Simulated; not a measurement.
**Collinear magnetic orders of CeAl3Au**

Wanted: the moments of CeAl3Au and the energy of each order that was tried.

Calculated with an electronic-structure code; PBE with U = 6 eV on Ce f; plane-wave spin-polarised DFT, collinear, default PAW files, self-consistent single point.

Experimental background.

“Muon spin rotation and neutron scattering study of the non-centrosymmetric tetragonal compound CeAuAl3” (2015, arxiv:1501.00286) reports for CeAuAl3, tetragonal BaNiSn3-type, by neutron powder diffraction (arc-melted, annealed polycrystal, 0.3 K): moment (ordered Ce moment in the ab-plane) 1.05 ± 0.09 μB [analysis dominated by one Bragg reflection at 20 Å, with a systematic error of typically …].

In doubt: a part-filled 4f shell, where there is one, can sit in one of many states, so energies may not be the lowest and differences between runs may mislead.

### Step 1. The starting structure

Symmetry: I4mm, No. 107, tetragonal system. Conventional cell: a = 4.318 Å, b = 4.318 Å, c = 10.908 Å, α = 90.00°, β = 90.00°, γ = 90.00°. Nearest to Ce lie 12 Al at 3.21 to 3.58 Å and 4 Au at 3.40 Å. Nearest to Al lie 1 Au at 2.49 Å and 4 Al at 2.70 Å and 4 Ce at 3.21 Å. Nearest to Al lie 2 Au at 2.55 Å and 6 Al at 2.70 to 3.05 Å and 4 Ce at 3.38 to 3.58 Å. Nearest to Au lie 5 Al at 2.49 to 2.55 Å and 4 Ce at 3.40 Å. Farther neighbours are not listed.

As a file:

```cif
data_structure
_symmetry_space_group_name_H-M 'I4mm'
_symmetry_Int_Tables_number 107
_cell_length_a 4.3177
_cell_length_b 4.3177
_cell_length_c 10.9084
_cell_angle_alpha 90.000
_cell_angle_beta 90.000
_cell_angle_gamma 90.000
_cell_volume 203.36
loop_
_atom_site_label
_atom_site_type_symbol
_atom_site_symmetry_multiplicity
_atom_site_Wyckoff_symbol
_atom_site_fract_x
_atom_site_fract_y
_atom_site_fract_z
_atom_site_occupancy
Ce1 Ce 2 a 0.50000 0.50000 0.49126 1
Al1 Al 2 a 0.00000 0.00000 0.40144 1
Al2 Al 4 b 0.50000 0.00000 0.25299 1
Au1 Au 2 a 0.50000 0.50000 0.12933 1
```

### Step 2. Start 1: ferro +

A self-consistent run from these starting moments shows which magnetic state they lead to.

All moments start parallel, the simplest order.

File input.yaml:

```yaml
crystal:
  lattice:
    - [-2.15886295, 2.15886295, 5.45420408]
    - [2.15886295, -2.15886295, 5.45420408]
    - [2.15886295, 2.15886295, -5.45420408]
  atoms:
    - { symbol: Ce, position: [0.99125954, 0.99125954, 0.0], spin: 1.0 }
    - { symbol: Al, position: [0.4014362, 0.4014362, 0.0] }
    - { symbol: Al, position: [0.25298716, 0.75298716, 0.5] }
    - { symbol: Al, position: [0.75298716, 0.25298716, 0.5] }
    - { symbol: Au, position: [0.62932994, 0.62932994, 0.0] }
magnetization:
  spin_polarized: true
kpoints:
  mp_grid: { grid: [12, 12, 12] }
hamiltonian:
  xc: pbe
  hubbard: { sites: [{ species: Ce, l: f, u_eff: 6.0 }] }
scf:
  occupations: { method: fermi_dirac, width: 0.05 }
checkpoint:
  write: ground.run
  compress: false
  write_wavefunctions: false
  write_every: 100000
```

The run is started by

```
> dft run input.yaml --threads 4 --pin off --max-ram 8192MiB --backend cpu --events-out ev --progress --plain --runs-dir out
```

Numbers of over 12 decimals in the logs are rounded to 6 here.

Log:

```text
basis.fft_grid_basis auto: the FFT boxes are laid along the combinations [[1, 0, 1], [0, 1, 1], [0, 0, 1]] of the cell's own vectors, 4.318, 4.318 and 6.251 Å long. The dense box has 30×30×45 points. Along the cell's own vectors, as sized, it would have 45×45×45, 2.25 times as many. Of the 8 symmetry operations that the crystal satisfies within crystal.symmetry.tolerance (time reversal apart; of a slab, those that ke [...]
Ce: projections on atomic orbitals take those of the free atom [Kr 4d10] 4f1 5s2 5p6 5d1 6s2, of charge +0.00 (hamiltonian.pseudopotentials.projection_atoms); the dataset's partial waves leave at most 1.4e-5 of an orbital's norm unspanned inside its sphere
Al: projections on atomic orbitals take those of the free atom [Ne] 3s2 3p1, of charge +0.00 (hamiltonian.pseudopotentials.projection_atoms); the dataset's partial waves leave at most 3.3e-8 of an orbital's norm unspanned inside its sphere
Au: projections on atomic orbitals take those of the free atom [Kr 4d10 4f14] 5s2 5p6 5d10 6s1, of charge +0.00 (hamiltonian.pseudopotentials.projection_atoms); the dataset's partial waves leave at most 9.9e-5 of an orbital's norm unspanned inside its sphere
band count auto-derived: 30 (N_el = 40.0; filled up to band 20; 26 by the electrons, moments and atoms)
Engine: dft, aarch64-unknown-linux-gnu
Pseudopotentials: kind: paw
Pseudopotential: Ce, paw, valence charge 12, recommended cutoff 420 eV (normal), Ce.paw
Pseudopotential: Al, paw, valence charge 3, recommended cutoff 420 eV (normal), Al.paw
Pseudopotential: Au, paw, valence charge 19, recommended cutoff 420 eV (normal), Au.paw
Functional definition: PBE
  parameter kappa = 0.804
  parameter beta = 0.066725
  exchange = pbe_x(kappa = kappa, mu = beta*pi^2/3)
  correlation = pbe_c(beta = beta)
Crystal: 5 atoms, lattice volume = 101.681 Å³
Basis set: ecut = 420 eV, 1987 PW (Γ), FFT grids on a1+a3, a2+a3, a3
Bands: 36, of which v1, the nominal top of the filled ones, is band 20 counted from 1 (19 counted from 0)
Symmetry: 8 space group operations
Space group: I4mm (ITA 107), of the structure as read, at distance tolerance 4.7e-5 Å
Magnetic group: BNS 107.227 (UNI 887), of the structure as read, at distance tolerance 4.7e-5 Å
k-points: 163 of 1728 (time reversal used)
Non-local potential: Ce, projectors of the file, l = 0: 3, l = 1: 2, l = 2: 2, l = 3: 3
Non-local potential: Al, projectors of the file, l = 0: 2, l = 1: 2, l = 2: 1
Non-local potential: Au, projectors of the file, l = 0: 3, l = 1: 2, l = 2: 2, l = 3: 1
PAW form: soft (Blöchl's): semilocal exchange-correlation on the pseudo side does not see the compensation charge
PAW one-centre angular grid: Ce, 590 points (default); XC on 64 Gauss nodes
PAW one-centre angular grid: Al, 110 points (default); XC on 64 Gauss nodes
PAW one-centre angular grid: Au, 590 points (default); XC on 64 Gauss nodes
Initial density: superposition of atomic densities (chi_scale 0.1, normalization cell, long waves kept (reshape's long-wave potential 0.00 eV rms))
Initial wavefunctions: pseudopotential atomic-orbital guess
Functional: x = pbe(κ = 0.804, μ = 0.219515), c = pbe(β = 0.066725)
SCF iter   1: F=—  HF=-21352.727611 eV  |F-HF|=—  |Δ(HF+E_count)|=         —  Δρ=1.22e-1 (↑1.08e-1 ↓1.22e-1)  dr2=1.05e2  dr2_m=5.47e-1  M=1.053 μB ∫|m|=1.100 μB  β_m=0.30  ethr=3.10e-3  ⟨swp⟩=5.5  Hψ=50400  notcnv=0  defer=377
preconditioner: auto → Kerker (q_TF=auto, 2.335 Å⁻¹)  [metal: Δε(μ)=0.005 eV  Ē_g=9.296 eV  σ=0.050 eV  W_gap=0.02  n_scr=24 (ndim 8)  ℏωp=20.2 eV  f_vac=0.001  D(μ)=3.63/eV (n_scr^D=32)]
spin=Collinear: Kerker preconditioning applied to the charge; magnetization (m = ρ↑ − ρ↓) channel mixes plain (no charge-response kernel on spin).
SCF iter   2: F=—  HF=-21341.082017 eV  |F-HF|=—  |Δ(HF+E_count)|=    1.16e1  Δρ=4.72e-2 (↑2.49e-2 ↓4.72e-2)  dr2=5.85e0  dr2_m=2.79e-1  M=1.026 μB ∫|m|=1.058 μB  β_m=0.33  ethr=3.10e-3  ⟨swp⟩=3.1  Hψ=28910  notcnv=0
SCF iter   3: F=—  HF=-21340.266737 eV  |F-HF|=—  |Δ(HF+E_count)|=   8.15e-1  Δρ=2.87e-2 (↑1.45e-2 ↓2.87e-2)  dr2=1.93e0  dr2_m=1.12e-1  M=1.022 μB ∫|m|=1.059 μB  β_m=0.61  ethr=3.10e-3  ⟨swp⟩=3.3  Hψ=24425  notcnv=0
SCF iter   4: F=—  HF=-21339.885012 eV  |F-HF|=—  |Δ(HF+E_count)|=   3.82e-1  Δρ=5.34e-3 (↑4.71e-3 ↓5.34e-3)  dr2=1.32e-1  dr2_m=1.01e-3  M=1.012 μB ∫|m|=1.061 μB  β_m=0.77  ethr=3.10e-3  ⟨swp⟩=3.7  Hψ=26828  notcnv=0
SCF iter   5: F=—  HF=-21339.857620 eV  |F-HF|=—  |Δ(HF+E_count)|=   2.74e-2  Δρ=1.21e-3 (↑1.21e-3 ↓1.20e-3)  dr2=1.15e-2  dr2_m=8.48e-6  M=1.016 μB ∫|m|=1.064 μB  β_m=0.88  ethr=3.31e-4  ⟨swp⟩=2.5  Hψ=20582  notcnv=0  defer=2
SCF iter   6: F=—  HF=-21339.857613 eV  |F-HF|=—  |Δ(HF+E_count)|=   7.17e-6  Δρ=3.68e-4 (↑3.68e-4 ↓3.03e-4)  dr2=4.72e-4  dr2_m=1.94e-6  M=1.019 μB ∫|m|=1.065 μB  β_m=0.94  ethr=2.88e-5  ⟨swp⟩=2.2  Hψ=19587  notcnv=0
SCF iter   7: F=—  HF=-21339.857890 eV  |F-HF|=—  |Δ(HF+E_count)|=   2.77e-4  Δρ=9.32e-5 (↑9.32e-5 ↓7.44e-5)  dr2=4.00e-5  dr2_m=3.50e-7  M=1.021 μB ∫|m|=1.067 μB  β_m=0.97  ethr=1.18e-6  ⟨swp⟩=2.2  Hψ=20192  notcnv=0
Initial density: handed on by an earlier stage of this run
SCF iter   1: F=—  HF=-21339.865543 eV  |F-HF|=—  |Δ(HF+E_count)|=         —  Δρ=1.31e-2 (↑1.31e-2 ↓5.69e-4)  dr2=3.45e-2  dr2_m=4.30e-2  M=1.015 μB ∫|m|=1.081 μB  ethr=2.50e-6  ⟨swp⟩=7.7  Hψ=67131  notcnv=0  defer=1082
iteration 1: the SCF starts in the orbital order of the open f shells that the search before it chose, by its bands or by converging an SCF in each of two, with that order's moments; no other order was found more than 0.2 meV higher (one found slightly lower counts as degenerate)
preconditioner: auto → Kerker (q_TF=auto, 2.335 Å⁻¹)  [metal: Δε(μ)=0.009 eV  Ē_g=10.049 eV  σ=0.050 eV  W_gap=0.05  n_scr=24 (ndim 8)  ℏωp=20.2 eV  f_vac=0.001  D(μ)=1.24/eV (n_scr^D=2)]
spin=Collinear: Kerker preconditioning applied to the charge; magnetization (m = ρ↑ − ρ↓) channel mixes plain (no charge-response kernel on spin).
SCF iter   2: F=—  HF=-21339.871114 eV  |F-HF|=—  |Δ(HF+E_count)|=   5.57e-3  Δρ=7.69e-4 (↑4.22e-4 ↓7.69e-4)  dr2=1.10e-3  dr2_m=1.61e-4  M=1.016 μB ∫|m|=1.093 μB  β_m=0.30  ethr=2.50e-6  ⟨swp⟩=3.1  Hψ=34863  notcnv=0
SCF iter   3: F=—  HF=-21339.871066 eV  |F-HF|=—  |Δ(HF+E_count)|=   4.79e-5  Δρ=5.69e-4 (↑2.77e-4 ↓5.69e-4)  dr2=5.50e-4  dr2_m=8.89e-5  M=1.016 μB ∫|m|=1.093 μB  β_m=0.61  ethr=2.50e-6  ⟨swp⟩=2.0  Hψ=15187  notcnv=0  defer=3
SCF iter   4: F=—  HF=-21339.871080 eV  |F-HF|=—  |Δ(HF+E_count)|=   1.42e-5  Δρ=8.78e-5 (↑3.32e-5 ↓8.78e-5)  dr2=1.23e-5  dr2_m=2.24e-6  M=1.016 μB ∫|m|=1.095 μB  β_m=0.76  ethr=1.37e-6  ⟨swp⟩=2.0  Hψ=20553  notcnv=0  defer=3
SCF iter   5: F=—  HF=-21339.871083 eV  |F-HF|=—  |Δ(HF+E_count)|=   3.23e-6  Δρ=1.59e-5 (↑1.49e-5 ↓1.59e-5)  dr2=9.56e-7  dr2_m=2.27e-8  M=1.016 μB ∫|m|=1.095 μB  β_m=0.76  ethr=3.08e-8  ⟨swp⟩=2.0  Hψ=16938  notcnv=0  defer=6
SCF iter   6: F=—  HF=-21339.871083 eV  |F-HF|=—  |Δ(HF+E_count)|=   3.35e-9  Δρ=6.92e-6 (↑4.59e-6 ↓6.92e-6)  dr2=1.30e-7  dr2_m=4.75e-9  M=1.016 μB ∫|m|=1.095 μB  β_m=0.85  ethr=2.50e-10  ⟨swp⟩=5.3  Hψ=46665  notcnv=0
SCF iter   7: F=-21339.871083 eV  HF=-21339.871083 eV  |F-HF|=6.88e-10  |Δ(HF+E_count)|=   2.34e-8  Δρ=1.49e-6 (↑1.49e-6 ↓1.44e-6)  dr2=9.33e-9  dr2_m=2.82e-10  M=1.016 μB ∫|m|=1.095 μB  ethr=2.50e-10  ⟨swp⟩=2.9  Hψ=28917  notcnv=0
SCF 1 converged in 7 iterations: F = -21339.871083 eV  dr2 = 9.33e-9
  greatest PAW one-centre occupation: 1.000 electrons in one spin orbital (limit 2), on the Au atom at site 4 (counted from 0), in its partial waves of l = 0
SCF converged after 14 iterations (7 of them in the search for the orbital order of the open f shells)
Magnetization: 1.0155 μB (20.5078 up, 19.4922 down)
Absolute magnetization: 1.0789 μB (∫|ρ↑−ρ↓|, with the PAW one-centre terms)
Spin contamination: 0.0245 ħ² per cell (⟨S²⟩ above its minimum at these occupations)
Per-site moments (μB) at R_I (Å): [(0.993155, 1.322669), (-0.00314969, 1.025458), (-0.00364139, 1.050072), (-0.00364139, 1.050072), (-0.0033598, 1.025458)]
Free energy (F): -21339.871083 eV
Harris-Foulkes:  -21339.871083 eV  (|F-HF|=6.88e-10)
Internal energy: -21339.861497 eV  (E = F + TS)
E sigma→0 (E₀):  -21339.866290 eV
Entropy (-TS):   -0.009586 eV (-1.917 meV/atom)
Fermi energy:    11.383346 eV
--- Per-component energies (eV) ---
  E_band       = -385.093658
  E_kinetic    = 1041.124194
  E_local      = -3655.794476  (includes V_loc(G=0)·N_el)
  E_nonlocal   = 61.425149
  E_hartree    = 1558.179029
  E_xc         = -571.265810
  E_vxc        = -611.023947  (∫ρ·V_xc dr)
  E_hubbard    = 0.174251  (on-site DFT+U / exact-exchange correction)
  E_vhub       = -2.771393  (the Hubbard potential's part of the band-sum identity)
  E_paw        = -16586.134507  (= ΣΔE_a)
  E_vpaw       = -334.412465  (= ΣTr[D̂ρ^β])
  E_aug_tail   = 0.001404  (compensation charges beyond the density's cutoff)
  E_ewald      = -3187.570732
  E_smearing   = -0.009586  (= −TS)
  E_closure    = -0.000000  (closes the sum)
  Σ components = -21339.871083   (vs F -21339.871083, Δ=0.00e0)
--- Band table (eV; the first three rows and the last of 326) ---
  k-point 0 ↑: bands = [... 16 lower, 8.3502, 9.8578, 9.8578, 10.0338, 12.9715, 12.9729, 12.9729, 13.0840, ... 12 higher]
  k-point 1 ↑: bands = [... 16 lower, 8.3303, 9.2367, 10.0390, 10.5563, 12.0242, 12.6508, 13.1344, 13.6234, ... 12 higher]
  k-point 2 ↑: bands = [... 16 lower, 8.3208, 8.6226, 10.2115, 10.6638, 10.8601, 13.0760, 13.3300, 14.2497, ... 12 higher]
  k-point 162 ↓: bands = [... 16 lower, 10.0429, 10.1841, 11.7166, 12.0813, 12.5097, 12.5097, 13.8041, 14.0397, ... 12 higher]
Occupation matrices written to <dir>
```

It took 87 s on 4 threads of Arm Neoverse V2, shared host; peak memory 1.4 GiB; 5 min of CPU time.

Site moment by atom:

| atom | site moment (μB) |
| --- | --- |
| Ce1 | 0.993 |
| Al2 | -0.003 |
| Al3 | -0.004 |
| Al4 | -0.004 |
| Au5 | -0.003 |

The run ends ferromagnetic, with moments up to 0.993 μB.

(Part 1 of 3 ends here.)

[Logs and program files are shortened in this print: banners, set-up blocks, solver, clock and traceback lines can be left out without a mark of their own.]

[Logs are printed without paths, hosts, clocks, repeated set-up lines and the standing remarks that a program may print on its own settings, such as how far it seeks lower states.]

[Hosts, paths, dates, database ids (printed as entryN), source tags and the programs' standing remarks are cut or masked in the printed files.]

[Where a cell is said to come from a database of computed structures, the database is the Materials Project.]
